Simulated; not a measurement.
# The vacancy V_P (site 1) in CdP2 (Pna2_1) at charge −1

How does the lattice of CdP2 (Pna2_1) respond to V_P (site 1) at charge −1, and which states lie at the filling edge? The model is a cell of 24 host atoms with 1 P taken out.

Main program and level: unnamed code; plane-wave PAW DFT, LDA; relaxation and single points of a defect supercell at fixed charge in a uniform background.

### Step 1. The structure

The cell holds 23 atoms: 8 Cd and 15 P. Cell: a = 7.382 Å, b = 11.016 Å, c = 11.121 Å, α = 39.0°, β = 69.8°, γ = 71.3°. It derives from CdP2 (space group Pna2_1). Nearest the centre at fractional (0.417, 0.680, 0.314): P18 at 2.16 Å, P16 at 2.20 Å, Cd7 at 2.53 Å, Cd6 at 2.55 Å, P14 at 3.55 Å, P13 at 3.55 Å, Cd5 at 3.73 Å, Cd8 at 3.77 Å. The cell carries charge −1.

Known beforehand: the electronic dielectric constant, (9.62, 10.11, 10.42), and the static one, (11.36, 12.08, 11.43), from a response run on this crystal (DFPT, PBEsol) at that run's own cell.

The cell's shortest repeat is 7.4 Å.

### Step 2. Relaxing the atoms, LDA

Each atom starts 0.05 Å or so off its site in a random direction. Forces are taken on a 2×2×2 shifted mesh. The cell holds 1 electron more than the neutral one, with a uniform background that keeps it neutral on the whole.

Input file qm1.relax/input.yaml:

```yaml
crystal:
  lattice:
    - [0.0, 5.33006564, 5.10757188]
    - [9.7600382, 0.0, 5.10757188]
    - [9.7600382, 5.33006564, 0.0]
  atoms:
    - { symbol: Cd, position: [0.14968593, 0.09758943, 0.25002365] }
    - { symbol: Cd, position: [0.64968593, 0.59758943, 0.75002365] }
    - { symbol: Cd, position: [0.34758943, 0.39968593, 0.25270099] }
    - { symbol: Cd, position: [0.84758943, 0.89968593, 0.75270099] }
    - { symbol: Cd, position: [0.24997635, 0.99729901, 0.85031407] }
    - { symbol: Cd, position: [0.74997635, 0.49729901, 0.35031407] }
    - { symbol: Cd, position: [0.24729901, 0.49997635, 0.65241057] }
    - { symbol: Cd, position: [0.74729901, -2.365e-05, 0.15241057] }
    - { symbol: P, position: [0.16055721, 0.43626097, 0.06991528] }
    - { symbol: P, position: [0.66055721, 0.93626097, 0.56991528] }
    - { symbol: P, position: [0.18626097, 0.91055721, 0.58326655] }
    - { symbol: P, position: [0.68626097, 0.41055721, 0.08326655] }
    - { symbol: P, position: [0.43008472, 0.16673345, 0.83944279] }
    - { symbol: P, position: [0.93008472, 0.66673345, 0.33944279] }
    - { symbol: P, position: [0.41673345, 0.68008472, 0.31373903] }
    - { symbol: P, position: [0.91673345, 0.18008472, 0.81373903] }
    - { symbol: P, position: [0.42124363, 0.98196383, 0.14015491] }
    - { symbol: P, position: [0.92124363, 0.48196383, 0.64015491] }
    - { symbol: P, position: [0.23196383, 0.67124363, 0.20663763] }
    - { symbol: P, position: [0.73196383, 0.17124363, 0.70663763] }
    - { symbol: P, position: [0.35984509, 0.04336237, 0.57875637] }
    - { symbol: P, position: [0.85984509, 0.54336237, 0.07875637] }
    - { symbol: P, position: [0.29336237, 0.60984509, 0.76803617] }
    - { symbol: P, position: [0.79336237, 0.10984509, 0.26803617] }
  supercell: [1, 1, 1]
  defects: [{ vacancy: 14 }]
total_charge: -1
basis:
  ecutwfc: 420
  xc_grid: 2
hamiltonian:
  xc: lda
  pseudopotentials: { kind: paw, paw: { folder: soft_1 }, xc_functional: pbe }
kpoints:
  mp_grid: { grid: [2, 2, 2], shift: [0.5, 0.5, 0.5] }
scf:
  occupations: { method: fixed }
  max_iter: 80
output:
  forces: true
  charged_corrections:
    epsilon: [9.62, 10.11, 10.42]
    static_epsilon: [11.36, 12.08, 11.43]
relax:
  f_tol: 0.02
  max_steps: 80
  random_displacement: { amplitude: 0.05, seed: 3829 }
checkpoint:
  write: "../qm1.relax.run"
  compress: false
  write_wavefunctions: true
  write_every: 100000
```

On the command line:

```console
$ dft run input.yaml --threads 8 --pin off --max-ram 15073MiB --backend cpu --events-out ev --progress --plain --runs-dir out
```

Numbers of over 12 decimals in the logs are rounded to 6 here.

Log:

```text
[... repeated set-up lines and file paths are left out, and long positions are rounded to six places ...]
Engine: dft, aarch64-unknown-linux-gnu
Pseudopotentials: kind: paw
Pseudopotential: Cd, paw, valence charge 20, recommended cutoff 420 eV (normal), soft_1/Cd.paw
Pseudopotential: P, paw, valence charge 5, recommended cutoff 420 eV (normal), soft_1/P.paw
Functional definition: SPW92
  exchange = slater_x
  correlation = pw_c
Crystal: 23 atoms, lattice volume = 531.409 Å³
Basis set: ecut = 420 eV, 10433 PW (Γ), exchange–correlation on 100×150×150 points (8 copies of the dense FFT grid, shifted against one another)
Bands: 142, of which v1, the nominal top of the filled ones, is band 118 counted from 1 (117 counted from 0)
Symmetry: 1 space group operations
k-points: 4 of 8 (time reversal used)
Non-local potential: Cd, projectors of the file, l = 0: 3, l = 1: 2, l = 2: 2, l = 3: 1
Non-local potential: P, projectors of the file, l = 0: 2, l = 1: 2, l = 2: 1
PAW form: soft (Blöchl's): semilocal exchange-correlation on the pseudo side does not see the compensation charge
PAW frozen core: Cd, regenerated for the run's functional, and the local potential with it (the file was generated under x = pbe(κ = 0.804, μ = 0.219515), c = pbe(β = 0.066725))
PAW frozen core: P, regenerated for the run's functional, and the local potential with it (the file was generated under x = pbe(κ = 0.804, μ = 0.219515), c = pbe(β = 0.066725))
PAW one-centre angular grid: Cd, 590 points (default); XC on 64 Gauss nodes
PAW one-centre angular grid: P, 110 points (default); XC on 64 Gauss nodes
Initial density: superposition of atomic densities (chi_scale 0.1, normalization cell, long waves kept (reshape's long-wave potential 0.06 eV rms))
Initial wavefunctions: pseudopotential atomic-orbital guess
Functional: x = slater, c = lda
SCF iter   1: F=—  HF=-75828.067963 eV  |F-HF|=—  |Δ(HF+E_count)|=         —  Δρ=3.87e-2  dr2=9.94e0  ethr=3.10e-3  ⟨swp⟩=6.0  Hψ=2046  notcnv=0  defer=87
preconditioner: auto → Resta (q_TF=auto, 2.383 Å⁻¹)  ε∞=5.8  [insulator: Δε(μ)=0.984 eV  Ē_g=9.675 eV  n_scr=112 (ndim 8)  ℏωp=21.1 eV  f_vac=0.023  ε∞_Penn≈5.8]
SCF iter   2: F=—  HF=-75825.606459 eV  |F-HF|=—  |Δ(HF+E_count)|=    2.46e0  Δρ=1.82e-2  dr2=1.77e0  ethr=3.10e-3  ⟨swp⟩=2.8  Hψ=875  notcnv=0  defer=87
SCF iter   3: F=—  HF=-75825.083652 eV  |F-HF|=—  |Δ(HF+E_count)|=   5.23e-1  Δρ=5.79e-3  dr2=1.76e-1  ethr=7.52e-4  ⟨swp⟩=3.5  Hψ=983  notcnv=0  defer=86
SCF iter   4: F=—  HF=-75825.040291 eV  |F-HF|=—  |Δ(HF+E_count)|=   4.34e-2  Δρ=1.43e-3  dr2=1.65e-2  ethr=7.46e-5  ⟨swp⟩=2.5  Hψ=812  notcnv=0  defer=88
SCF iter   5: F=—  HF=-75825.038874 eV  |F-HF|=—  |Δ(HF+E_count)|=   1.42e-3  Δρ=4.93e-4  dr2=2.21e-3  ethr=6.99e-6  ⟨swp⟩=3.8  Hψ=1116  notcnv=0  defer=88
SCF iter   6: F=—  HF=-75825.039441 eV  |F-HF|=—  |Δ(HF+E_count)|=   5.67e-4  Δρ=1.66e-4  dr2=2.41e-4  ethr=9.36e-7  ⟨swp⟩=2.8  Hψ=877  notcnv=0  defer=88
SCF iter   7: F=—  HF=-75825.039468 eV  |F-HF|=—  |Δ(HF+E_count)|=   2.72e-5  Δρ=7.14e-5  dr2=2.85e-5  ethr=1.02e-7  ⟨swp⟩=2.0  Hψ=941  notcnv=0  defer=88
SCF iter   8: F=-75825.039463 eV  HF=-75825.039465 eV  |F-HF|=1.81e-6  |Δ(HF+E_count)|=   3.35e-6  Δρ=2.45e-5  dr2=3.54e-6  ethr=4.24e-9  ⟨swp⟩=6.0  Hψ=1988  notcnv=0
SCF 1 converged in 8 iterations: F = -75825.039463 eV  dr2 = 3.54e-6
  greatest PAW one-centre occupation: 1.001 electrons in one spin orbital (limit 2), on the Cd atom at site 2 (counted from 0), in its partial waves of l = 0
relax step   1: F+E_penalty+E_count = -75825.03946273 eV  Δ(F+E_penalty+E_count) = +0.000e0 eV  max|allowed force component| = 8.173e-1 eV/Å  Δτ_max = 0.0000 Å  (8 SCF iters, dr2 threshold 1.00e-5 eV, accepted)
[... the SCF cycles and remarks between the steps are left out from here to the last step ...]
relax step   2: F+E_penalty+E_count = -75825.56152646 eV  Δ(F+E_penalty+E_count) = -5.221e-1 eV  max|allowed force component| = 4.247e-1 eV/Å  Δτ_max = 0.1948 Å  (5 SCF iters, dr2 threshold 4.17e-5 eV, accepted)
relax step   3: F+E_penalty+E_count = -75825.65288688 eV  Δ(F+E_penalty+E_count) = -9.136e-2 eV  max|allowed force component| = 1.227e-1 eV/Å  Δτ_max = 0.1394 Å  (6 SCF iters, dr2 threshold 1.13e-5 eV, accepted)
relax step   4: F+E_penalty+E_count = -75825.67303338 eV  Δ(F+E_penalty+E_count) = -2.015e-2 eV  max|allowed force component| = 1.151e-1 eV/Å  Δτ_max = 0.0633 Å  (6 SCF iters, dr2 threshold 1.26e-6 eV, accepted)
relax step   5: F+E_penalty+E_count = -75825.69532464 eV  Δ(F+E_penalty+E_count) = -2.229e-2 eV  max|allowed force component| = 1.459e-1 eV/Å  Δτ_max = 0.1495 Å  (7 SCF iters, dr2 threshold 1.11e-6 eV, accepted)
relax step   6: F+E_penalty+E_count = -75825.70802900 eV  Δ(F+E_penalty+E_count) = -1.270e-2 eV  max|allowed force component| = 8.991e-2 eV/Å  Δτ_max = 0.1574 Å  (5 SCF iters, dr2 threshold 1.87e-5 eV, accepted)
relax step   7: F+E_penalty+E_count = -75825.71688157 eV  Δ(F+E_penalty+E_count) = -8.853e-3 eV  max|allowed force component| = 4.835e-2 eV/Å  Δτ_max = 0.0664 Å  (5 SCF iters, dr2 threshold 3.07e-6 eV, accepted)
relax step   8: F+E_penalty+E_count = -75825.71776996 eV  Δ(F+E_penalty+E_count) = -8.884e-4 eV  max|allowed force component| = 4.622e-2 eV/Å  Δτ_max = 0.0487 Å  (6 SCF iters, dr2 threshold 6.76e-7 eV, accepted)
relax step   9: F+E_penalty+E_count = -75825.71467348 eV  Δ(F+E_penalty+E_count) = +3.096e-3 eV  max|allowed force component| = 5.815e-2 eV/Å  Δτ_max = 0.1053 Å  (6 SCF iters, dr2 threshold 6.18e-7 eV, rejected (line search))
SCF iter   1: F=—  HF=-75825.721705 eV  |F-HF|=—  |Δ(HF+E_count)|=         —  Δρ=1.70e-3  dr2=9.29e-3  ethr=3.98e-5  ⟨swp⟩=8.0  Hψ=1476  notcnv=0  defer=88
SCF iter   2: F=—  HF=-75825.719523 eV  |F-HF|=—  |Δ(HF+E_count)|=   2.18e-3  Δρ=8.75e-4  dr2=2.13e-3  ethr=3.94e-6  ⟨swp⟩=2.0  Hψ=837  notcnv=0  defer=88
SCF iter   3: F=—  HF=-75825.719124 eV  |F-HF|=—  |Δ(HF+E_count)|=   3.98e-4  Δρ=1.38e-4  dr2=8.35e-5  ethr=9.03e-7  ⟨swp⟩=2.0  Hψ=765  notcnv=0  defer=88
SCF iter   4: F=—  HF=-75825.719485 eV  |F-HF|=—  |Δ(HF+E_count)|=   3.61e-4  Δρ=4.41e-5  dr2=1.02e-5  ethr=3.54e-8  ⟨swp⟩=3.0  Hψ=967  notcnv=0  defer=88
SCF iter   5: F=—  HF=-75825.719484 eV  |F-HF|=—  |Δ(HF+E_count)|=   1.41e-6  Δρ=1.50e-5  dr2=1.43e-6  ethr=4.32e-9  ⟨swp⟩=2.0  Hψ=963  notcnv=0  defer=88
SCF iter   6: F=—  HF=-75825.719484 eV  |F-HF|=—  |Δ(HF+E_count)|=   2.21e-8  Δρ=5.11e-6  dr2=2.19e-7  ethr=6.07e-10  ⟨swp⟩=2.0  Hψ=963  notcnv=0  defer=88
SCF iter   7: F=-75825.719484 eV  HF=-75825.719484 eV  |F-HF|=5.06e-9  |Δ(HF+E_count)|=   8.09e-9  Δρ=1.41e-6  dr2=2.06e-8  ethr=4.24e-11  ⟨swp⟩=6.0  Hψ=1883  notcnv=0
SCF 10 converged in 7 iterations: F = -75825.719484 eV  dr2 = 2.06e-8
relax step  10: F+E_penalty+E_count = -75825.71948359 eV  Δ(F+E_penalty+E_count) = -1.714e-3 eV  max|allowed force component| = 1.901e-2 eV/Å  Δτ_max = 0.0261 Å  (7 SCF iters, accepted)
NSCF: frozen V_eff on 4 k-points
the band table was solved once a step of the walk had ended and its energy, with any forces and stress, was formed, with the checks that follow a solve (2777 applications of the Hamiltonian). They found nothing against the state; [...]
SCF converged after 7 iterations
Free energy (F): -75825.719484 eV
Harris-Foulkes:  -75825.719484 eV  (|F-HF|=5.06e-9)
Internal energy: -75825.719484 eV  (E = F + TS)
E sigma→0 (E₀):  -75825.719484 eV
Fermi energy:    7.655631 eV
--- Per-component energies (eV) ---
  E_band       = -4080.016815
  E_kinetic    = 4573.728940
  E_local      = -34114.035853  (includes V_loc(G=0)·N_el)
  E_nonlocal   = 1512.561131
  E_hartree    = 15511.076401
  E_xc         = -2340.711762
  E_vxc        = -2504.339892  (∫ρ·V_xc dr)
  E_paw        = -39631.074957  (= ΣΔE_a)
  E_vpaw       = -4570.089031  (= ΣTr[D̂ρ^β])
  E_aug_tail   = 0.002257  (compensation charges beyond the density's cutoff)
  E_ewald      = -21345.158471
  E_core_change = 7.892829  (= ΣΔE_core)
  E_smearing   = -0.000000  (= −TS)
  E_closure    = -0.000000  (closes the sum)
  E_deformation_potential = -12.926837  (in the stress; not in F)
  Σ components = -75825.719484   (vs F -75825.719484, Δ=0.00e0)
--- Forces (eV/Å), atoms counted from 1 ---
  atom   1  Cd     0.00299235    -0.00156406     0.00063873
  atom   2  Cd     0.00303852    -0.00474440     0.00204235
  atom   3  Cd    -0.00505739    -0.00251953     0.00186657
  atom   4  Cd    -0.00384348    -0.00077909    -0.00220955
  atom   5  Cd     0.00164233    -0.00087850     0.00449787
  atom   6  Cd     0.00217176     0.00470001     0.00524913
  atom   7  Cd     0.00112146     0.01736331     0.00125158
  atom   8  Cd     0.00366558    -0.00232190     0.00172271
  atom   9  P      0.00069829     0.00013251     0.00305279
  atom  10  P      0.00309639     0.00615550    -0.00514828
  atom  11  P      0.00061144    -0.00018937    -0.00544225
  atom  12  P      0.00454237    -0.00161268     0.00559766
  atom  13  P     -0.00156912    -0.00510125     0.00881660
  atom  14  P     -0.01198767    -0.00008919    -0.00957143
  atom  15  P     -0.00752374     0.00583360    -0.00047887
  atom  16  P     -0.01039944    -0.00327803     0.00069052
  atom  17  P     -0.00037557    -0.00905694    -0.00478761
  atom  18  P      0.00019358    -0.00546137     0.00210645
  atom  19  P      0.01901088    -0.00058187     0.00062620
  atom  20  P      0.00124344     0.00589091    -0.00281154
  atom  21  P      0.00153825    -0.00269168    -0.00015225
  atom  22  P     -0.00591087     0.00311333     0.00022206
  atom  23  P      0.00109900    -0.00232333    -0.00776176
  max |Σ_I F_I| component: 1.77e-5 eV/Å
--- Charged-cell corrections in eV (Makov–Payne, q = -1.000 e, ε = [11.360, 12.080, 11.430]) ---
  F (periodic)     = -75825.719484  (uncorrected; the corrections below are reported, never added to it)
  E_corr1          = +0.210561  (monopole, q²α_M/2ε̄L, of the cell on which ε is isotropic)
  F Makov-Payne    = -75825.508923  (F + E_corr1; no measured alignment; for a localised charge, not one spread in a band: unchecked)
  no potential alignment in this run, which stands beside a crystal: run the host's input off dft write-host-input, and read the two finished runs by dft place-levels (neither reads a slab, a wire or a sheet, whose cell leaves a vacuum)
--- Band table (eV) ---
  k-point 0: bands = ["-95.0530", "-94.8796", "-94.7972", "-94.7021", [... 134 left out ...] "11.6866", "11.8108", "11.9878", "12.0302"]
  k-point 1: bands = ["-95.0530", "-94.8796", "-94.7972", "-94.7021", [... 134 left out ...] "11.6966", "11.8182", "11.8950", "12.1607"]
  [... further k-points left out ...]
--- Relaxed structure (10 steps of the walk, 9 accepted, 0 SCFs on fresh bases) ---
  F+E_penalty+E_count = -75825.71948359 eV   max|allowed force component| = 1.901e-2 eV/Å
  atoms:
    - { symbol: Cd, position: [0.162056, 0.108497, 0.236375] }
    - { symbol: Cd, position: [0.634314, 0.591465, 0.756383] }
    - { symbol: Cd, position: [0.327728, 0.404793, 0.259446] }
    - { symbol: Cd, position: [0.845074, 0.902998, 0.747034] }
    - { symbol: Cd, position: [0.258393, 0.972157, 0.882169] }
    - { symbol: Cd, position: [0.794857, 0.468695, 0.360312] }
    - { symbol: Cd, position: [0.273720, 0.534951, 0.573429] }
    - { symbol: Cd, position: [0.732568, 0.014329, 0.146608] }
    - { symbol: P, position: [0.155537, 0.450367, 0.052905] }
    - { symbol: P, position: [0.654423, 0.933070, 0.572985] }
    - { symbol: P, position: [0.184516, 0.918863, 0.576166] }
    - { symbol: P, position: [0.670717, 0.405322, 0.091674] }
    - { symbol: P, position: [0.430450, 0.178151, 0.833824] }
    - { symbol: P, position: [0.919668, 0.670366, 0.339805] }
    - { symbol: P, position: [0.924772, 0.178978, 0.815512] }
    - { symbol: P, position: [0.422423, 0.976708, 0.142023] }
    - { symbol: P, position: [0.913903, 0.485860, 0.639948] }
    - { symbol: P, position: [0.233772, 0.650745, 0.250555] }
    - { symbol: P, position: [0.734500, 0.161848, 0.718592] }
    - { symbol: P, position: [0.354044, 0.039822, 0.589103] }
    - { symbol: P, position: [0.850617, 0.546722, 0.072790] }
    - { symbol: P, position: [0.281345, 0.619155, 0.748063] }
    - { symbol: P, position: [0.795825, 0.110171, 0.270687] }
```

It took 41 s on 8 threads of Arm Neoverse V2, shared host; peak memory 1.8 GiB; 5.3 min of CPU time.

The steps of the relaxation:

| step | energy less that of the first step (eV) | largest force component (eV/Å) |
| --- | --- | --- |
| 1 | 0.0000 | 0.8173 |
| 2 | -0.5221 | 0.4247 |
| 3 | -0.6134 | 0.1227 |
| 4 | -0.6336 | 0.1151 |
| 5 | -0.6559 | 0.1459 |
| 6 | -0.6686 | 0.0899 |
| 7 | -0.6774 | 0.0483 |
| 8 | -0.6783 | 0.0462 |
| 9 | -0.6752 | 0.0581 |
| 10 | -0.6800 | 0.0190 |

Relaxation step 9 was tried and not accepted.

The atoms that moved most (Å, from the sites as typed, ahead of the random displacement, the mean shift of all atoms taken out):

| atom | dx | dy | dz | length |
| --- | --- | --- | --- | --- |
| Cd7 | -0.427 | -0.271 | 0.314 | 0.596 |
| Cd6 | -0.179 | 0.301 | 0.084 | 0.360 |
| P18 | 0.231 | 0.253 | -0.095 | 0.355 |
| Cd5 | 0.068 | 0.223 | -0.085 | 0.248 |
| P22 | -0.102 | -0.162 | -0.013 | 0.191 |
| Cd3 | 0.118 | -0.061 | -0.075 | 0.153 |
| Cd8 | 0.086 | -0.101 | -0.001 | 0.132 |
| Cd1 | -0.024 | 0.002 | 0.119 | 0.122 |

Final coordinates:

```xyz
23
Lattice="0.0000 5.3301 5.1076 9.7600 0.0000 5.1076 9.7600 5.3301 0.0000" Properties=species:S:1:pos:R:3 pbc="T T T"
Cd    3.3660    2.1237    1.3819
Cd   13.1551    7.4125    6.2608
Cd    6.4830    3.1297    3.7414
Cd   16.1044    8.4860    8.9284
Cd   18.0983    6.0793    6.2851
Cd    8.0911    6.1571    6.4537
Cd   10.8178    4.5154    4.1303
Cd    1.5707    4.6861    3.8148
P     4.9120    1.1110    3.0947
P    14.6992    6.5422    8.1082
P    14.5915    4.0545    5.6356
P     4.8507    4.0636    5.4959
P     9.8769    6.7387    3.1085
P     9.8593    6.7131    8.1212
P     9.7063    9.2758    5.6375
P    10.9189    3.0085    7.1462
P    10.9879    8.2821    7.1494
P     8.7967    2.5815    4.5177
P     8.5931    7.7451    4.5782
P     6.1383    5.0270    2.0117
P     6.0465    4.9218    7.1370
P    13.3441    5.4868    4.5994
P     3.7172    5.6846    4.6274
```

The largest force component ends at 0.0190 eV/Å, within the tolerance of 0.02 eV/Å. The energy fell by 0.68 eV, counted from the randomly displaced start.

Neighbours of the ideal centre at the end:

| atom | distance (Å) |
| --- | --- |
| P18 | 1.927 |
| Cd7 | 1.950 |
| P16 | 2.157 |
| Cd6 | 2.905 |
| Cd5 | 3.494 |
| P14 | 3.609 |
| P13 | 3.611 |
| Cd8 | 3.783 |
| Cd3 | 3.794 |

(Continued in part 2 of 2.)

[Logs are printed without paths, hosts, clocks, repeated set-up lines and the standing remarks that a program may print on its own settings, such as how far it seeks lower states.]

[Hosts, paths, dates, database ids (printed as entryN), source tags and the programs' standing remarks are cut or masked in the printed files.]

[A defect's name tells the site on which it was built; relaxed atoms can leave that site.]

[For some hosts the program warned that the k-mesh of the response run may be too coarse for force constants and the static dielectric constant; such warnings are not shown here.]
